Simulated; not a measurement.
# Mo_Si (0) in a 64-atom cell of SiC (F-43m), part 3 of 3

Wanted: the geometry of Mo_Si at charge 0 in SiC (F-43m), and the states that it brings. We take a cell of 64 host atoms with 1 Si taken out and 1 Mo put in.

Plane-wave PAW DFT, r2SCAN; relaxation and single points of a defect supercell.

So far. Step 3 (Levels and charges at this geometry): Under r2SCAN at the first k-point of a 2×2×2 shifted mesh, the highest filled state is spin up, spread over 3 of 64 atoms, and the lowest empty one, 1.29 eV above it, is spin up, spread over 27 of 64 atoms.

**4. One more run at this charge**

Level of this step: plane-wave PAW DFT, r2SCAN; relaxation of a defect supercell at fixed charge, one choice changed.

The first relaxation is repeated from another random start, with a change in its input.

The input, q0_M2.try0/input.yaml:

```yaml
crystal:
  lattice:
    - [8.71259865, 0.0, 0.0]
    - [0.0, 0.0, -8.71259865]
    - [0.0, 8.71259865, 0.0]
  atoms:
    - { symbol: Si, position: [0.0, 0.0, 0.0] }
    - { symbol: Si, position: [0.0, 0.25, 0.25] }
[... 5 atom lines left out ...]
    - { symbol: C, position: [0.375, 0.375, 0.375] }
[... 3 atom lines left out ...]
    - { symbol: Si, position: [0.25, 0.25, 0.5] }
[... 6 atom lines left out ...]
    - { symbol: Si, position: [0.25, 0.5, 0.25] }
[... 7 atom lines left out ...]
    - { symbol: Si, position: [0.25, 0.5, 0.75] }
[... 3 atom lines left out ...]
    - { symbol: C, position: [0.375, 0.625, 0.625] }
[... 10 atom lines left out ...]
    - { symbol: Si, position: [0.5, 0.25, 0.75] }
[... 1 atom line left out ...]
    - { symbol: Si, position: [0.75, 0.25, 0.5] }
[... 1 atom line left out ...]
    - { symbol: C, position: [0.625, 0.375, 0.625] }
[... 3 atom lines left out ...]
    - { symbol: Si, position: [0.5, 0.75, 0.25] }
    - { symbol: Si, position: [0.75, 0.5, 0.25] }
[... 1 atom line left out ...]
    - { symbol: C, position: [0.625, 0.625, 0.375] }
[... 3 atom lines left out ...]
    - { symbol: Mo, position: [0.5, 0.5, 0.5], spin: 4.0 }
[... 6 atom lines left out ...]
    - { symbol: C, position: [0.875, 0.875, 0.875] }
  host:
    repeats: [2, 2, 2]
    atoms:
      - { symbol: Si, position: [0.0, 0.0, 0.0] }
      - { symbol: Si, position: [0.0, 0.5, 0.5] }
      # ... 6 more atoms of the perfect host
basis:
  ecutwfc: 500
  xc_grid: 2
hamiltonian:
  xc: r2scan
kpoints:
  mp_grid: { grid: [1, 1, 1] }
magnetization:
  spin_polarized: true
  initial_magnetization: 4
  spin_locking: { lock_magnetization: hard }
scf:
  occupations: { method: fermi_dirac, width: 0.01 }
  max_iter: 80
output:
  forces: true
  charged_corrections:
    epsilon: 7.06
    static_epsilon: 10.43
    defect_position: [0.5, 0.5, 0.5]
relax:
  f_tol: 0.01
  max_steps: 40
  random_displacement: { amplitude: 0.05, seed: 8132 }
```

Started as:

```sh
> dft run input.yaml --threads 4 --pin off --max-ram 9420MiB --backend cpu --events-out ev --progress --plain --runs-dir out
```

Numbers of over 12 decimals in the logs are rounded to 6 here.

Output:

```text
[...]
Crystal: 64 atoms, lattice volume = 661.368 Å³
Basis set: ecut = 500 eV, 16831 PW (Γ), exchange–correlation on 128×128×128 points (8 copies of the dense FFT grid, shifted against one another)
Bands: 199, of which v1, the nominal top of the filled ones, is band 133 counted from 1 (132 counted from 0)
Symmetry: 1 space group operations
k-points: 1
[...]
Starting moments: Σ|m| = 4 μB on 1 of 64 sites
[...]
SCF iter   1: F=—  HF=-32882.682137 eV  |F-HF|=—  |Δ(HF+E_count)|=         —  Δρ=7.66e-2 (↑7.66e-2 ↓7.37e-2)  dr2=1.80e2  dr2_τ=5.02e0  dr2_m=8.68e-1  M=4.000 μB ∫|m|=4.308 μB  β_m=1.00  ethr=3.10e-3  ⟨swp⟩=6.0  Hψ=1806  notcnv=0  defer=59
[...]
SCF iter  14: F=-32839.803067 eV  HF=-32839.803067 eV  |F-HF|=1.52e-7  |Δ(HF+E_count)|=   2.62e-7  Δρ=4.49e-6 (↑4.49e-6 ↓3.37e-6)  dr2=3.80e-7  dr2_τ=7.82e-9  dr2_m=1.08e-8  M=4.000 μB ∫|m|=4.214 μB  ethr=9.40e-10  ⟨swp⟩=3.0  Hψ=938  notcnv=0
SCF 1 converged in 14 iterations: F = -32839.803067 eV  dr2 = 3.80e-7
[...]
relax step   1: F+E_penalty+E_count = -32839.80306684 eV  Δ(F+E_penalty+E_count) = +0.000e0 eV  max|allowed force component| = 3.296e0 eV/Å  Δτ_max = 0.0000 Å  (14 SCF iters, dr2 threshold 2.50e-6 eV, accepted)
[...]
relax step   2: F+E_penalty+E_count = -32842.11159499 eV  Δ(F+E_penalty+E_count) = -2.309e0 eV  max|allowed force component| = 1.313e0 eV/Å  Δτ_max = 0.1171 Å  (9 SCF iters, dr2 threshold 1.00e-4 eV, accepted)
[...]
relax step   5: F+E_penalty+E_count = -32842.71925902 eV  Δ(F+E_penalty+E_count) = -2.090e-3 eV  max|allowed force component| = 2.846e-2 eV/Å  Δτ_max = 0.0046 Å  (7 SCF iters, dr2 threshold 2.37e-7 eV, accepted)
[...]
relax step   7: F+E_penalty+E_count = -32842.72004593 eV  Δ(F+E_penalty+E_count) = -5.289e-5 eV  max|allowed force component| = 2.575e-3 eV/Å  Δτ_max = 0.0010 Å  (6 SCF iters, accepted)
NSCF: frozen V_eff on 1 k-points
[...]
SCF 8 converged in 2 iterations: F = -32842.720046 eV  dr2 = 1.29e-8
[...]
SCF converged after 2 iterations
[...]
Magnetization: 4.0000 μB (135.0000 up, 131.0000 down)
Absolute magnetization: 4.2414 μB (∫|ρ↑−ρ↓|, with the PAW one-centre terms)
[...]
Per-site moments (μB) at R_I (Å): [(0.00379376, 0.774872), (0.00525692, 0.774837), (0.00450086, 0.775184), [... 61 left out ...]
Free energy (F): -32842.720046 eV
[...]
Internal energy: -32842.719717 eV  (E = F + TS)
E sigma→0 (E₀):  -32842.719882 eV
Entropy (-TS):   -0.000329 eV (-0.005 meV/atom)
Fermi energy:    10.408022 (↑ 11.255063, ↓ 9.591406) eV
[...]
--- Forces (eV/Å), atoms counted from 1 ---
  atom   1  Si    -0.00153825     0.00178007    -0.00034117
  atom   2  Si    -0.00083311     0.00009394     0.00008566
  [... 5 atoms left out ...]
  atom   8  C     -0.00028973     0.00036171    -0.00043522
  [... 3 atoms left out ...]
  atom  12  Si    -0.00000271    -0.00007579    -0.00038377
  [... 6 atoms left out ...]
  atom  19  Si     0.00077710    -0.00042216     0.00034039
  [... 7 atoms left out ...]
  atom  27  Si    -0.00155198    -0.00099190     0.00080452
  [... 3 atoms left out ...]
  atom  31  C     -0.00082037    -0.00038154     0.00012585
  [... 10 atoms left out ...]
  atom  42  Si    -0.00167577    -0.00058274     0.00002216
  [... 1 atom left out ...]
  atom  44  Si    -0.00036099    -0.00055045    -0.00030086
  [... 1 atom left out ...]
  atom  46  C      0.00226255    -0.00186136     0.00079179
  [... 6 atoms left out ...]
  atom  53  C      0.00186582    -0.00137024     0.00004256
  [... 3 atoms left out ...]
  atom  57  Mo     0.00116089     0.00141303     0.00071066
[...]
max |Σ_I F_I| component: 6.52e-3 eV/Å
--- Band table (eV) ---
[...]
--- Relaxed structure (7 steps of the walk, 7 accepted, 0 SCFs on fresh bases) ---
  F+E_penalty+E_count = -32842.72004593 eV   max|allowed force component| = 2.575e-3 eV/Å
  atoms:
    - { symbol: Si, position: [0.001052, 0.000334, 0.000423] }
    - { symbol: Si, position: [0.001214, 0.251010, 0.251103] }
[...]
- { symbol: C, position: [0.365815, 0.365584, 0.365679] }
[...]
- { symbol: Si, position: [0.247663, 0.248928, 0.500111] }
[...]
- { symbol: Si, position: [0.247659, 0.500017, 0.249025] }
[...]
- { symbol: Si, position: [0.247588, 0.500876, 0.753746] }
[...]
- { symbol: C, position: [0.364210, 0.636292, 0.636390] }
    [... 10 atoms left out ...]
    - { symbol: Si, position: [0.501184, 0.248947, 0.753748] }
    [... 1 atom left out ...]
    - { symbol: Si, position: [0.752087, 0.249184, 0.500164] }
    [... 1 atom left out ...]
    - { symbol: C, position: [0.635460, 0.365121, 0.635212] }
    [... 6 atoms left out ...]
    - { symbol: C, position: [0.635472, 0.635116, 0.365210] }
    [... 3 atoms left out ...]
    - { symbol: Mo, position: [0.500320, 0.501038, 0.501111] }
    [... 7 atoms left out ...]
```

The job ended after 2 min (4 threads of Arm Neoverse V1, shared host; peak memory 1.4 GiB; 7.8 min of CPU time).

The change under test: higher spin. Keys that steer the run, such as step limits, occupations and the start, can differ too, as the input shows.

The steps of the relaxation:

| step | energy less that of the first step (eV) | largest force component (eV/Å) |
| --- | --- | --- |
| 1 | 0.0000 | 3.2957 |
| 2 | -2.3085 | 1.3128 |
| 3 | -2.8963 | 0.2316 |
| 4 | -2.9141 | 0.0616 |
| 5 | -2.9162 | 0.0285 |
| 6 | -2.9169 | 0.0114 |
| 7 | -2.9170 | 0.0026 |

The atoms that moved most (Å, from the sites as typed, ahead of the random displacement, the mean shift of all atoms taken out):

| atom | dx | dy | dz | length |
| --- | --- | --- | --- | --- |
| C31 | -0.096 | 0.093 | -0.093 | 0.163 |
| C53 | 0.089 | -0.091 | -0.083 | 0.152 |
| C46 | 0.089 | 0.083 | 0.091 | 0.152 |
| C8 | -0.082 | -0.087 | 0.087 | 0.148 |
| Si58 | 0.002 | 0.028 | -0.028 | 0.040 |
| Si28 | -0.023 | 0.003 | -0.027 | 0.035 |
| Si27 | -0.023 | 0.027 | -0.003 | 0.035 |
| Si60 | 0.020 | -0.003 | -0.027 | 0.034 |

With the change (higher spin) the relaxation ends 1.657 eV above the first.

From the caveats of place-levels on the r2SCAN run of this state at a 2×2×2 shifted mesh, each cut to its opening words:

- charge 0 (2 μB): flagged: stability check not made

The relaxation ends 46 meV an atom lower than the displaced start, with a largest force component of 0.0026 eV/Å.

**5. What came out**

```yaml
charge: 0
total_moment: 2.00 μB, locked in the input
energy_gained_in_the_first_finished_relaxation_of_this_state_as_set_up: 3.22 eV, from the randomly displaced start
largest_displacement_from_the_ideal_sites: 0.15 Å
neighbours_of_mo57: C 2.04, C 2.04, C 2.04, C 2.04, Si 3.11, Si 3.11, Si 3.11, Si 3.11, Si 3.11, Si 3.11, Si 3.11, Si 3.11, Si 3.11, Si 3.11 Å
move_of_mo57_off_its_site: 0.00 Å
highest_filled_state_at_the_first_k_point: spin up, spread over 3 of 64 atoms
lowest_empty_state_at_the_first_k_point: 1.29 eV above it, spin up, spread over 27 of 64 atoms
largest_contact_hyperfine_coupling: 64 MHz (95Mo, Mo57)
```

At charge 0 the cell relaxes by 3.22 eV from its start (a figure that depends in part on that start) in its first finished relaxation; after the last one (r2SCAN) atoms stand up to 0.15 Å from the ideal sites; at the first k-point the highest filled state is spread over 3 of 64 atoms and the lowest empty one lies 1.29 eV above it. place-levels (r2SCAN) holds charge 0 at 2 μB. The energy fell by 3.215 eV from the randomly displaced start; against the sites as typed, C31 ends farthest off, by 0.15 Å, once the mean shift is taken out. With the change (higher spin) the relaxation ends 1.657 eV above the first. Limits: the images are only 8.7 Å apart; r2SCAN makes the gap too small and tends to spread out bound carriers; force components of up to 0.15 eV/Å remain in a run at the final settings.

[Logs are printed without paths, hosts, clocks, repeated set-up lines and the standing remarks that a program may print on its own settings, such as how far it seeks lower states.]

[Hosts, paths, dates, database ids (printed as entryN), source tags and the programs' standing remarks are cut or masked in the printed files.]

[A defect's name tells the site on which it was built; relaxed atoms can leave that site.]

[For some hosts the program warned that the k-mesh of the response run may be too coarse for force constants and the static dielectric constant; such warnings are not shown here.]
